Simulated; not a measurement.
# Direct or indirect: TlBr (Pm-3m)

```xyz
2
Lattice="3.9800 0.0000 0.0000 0.0000 3.9800 0.0000 0.0000 0.0000 3.9800" Properties=species:S:1:pos:R:3 pbc="T T T"
Tl    0.0000    0.0000    0.0000
Br    1.9900    1.9900    1.9900
```

Method: PBE, independent particles, without spin-orbit coupling, line width 0.15 eV (Gaussian). The band structure gives a fundamental gap of 1.86 eV. The spectrum of vertical transitions near the edge:

```tsv
E (eV)	Im ε, E ∥ xyz
1.38	0.00
1.50	0.00
1.62	0.00
1.74	0.05
1.86	0.21
1.98	0.46
2.10	0.65
2.22	0.78
2.34	0.89
2.46	1.00
2.58	1.22
2.70	1.67
2.82	2.22
2.94	2.67
3.06	3.03
3.18	3.35
```

(1) Is the gap direct or indirect, and about where do vertical transitions set in?

Results:

(1) Direct: the band path has its least direct gap at the fundamental one, 1.86 eV, and the curves rise from there. Lines are broadened by 0.15 eV, which spreads the edge.

What the underlying runs cost (PBE, TlBr, 2 atoms, k-mesh 6×6×6, cutoff 420 eV), all on 4 threads of Arm Neoverse V2, shared host:

| run | dense mesh | wall time |
| --- | --- | --- |
| SCF and bands | – | 0.73 s |
| SCF and optical response | 8×8×8 | 4.3 s |

[Logs are printed without paths, hosts, clocks, repeated set-up lines and the standing remarks that a program may print on its own settings, such as how far it seeks lower states.]
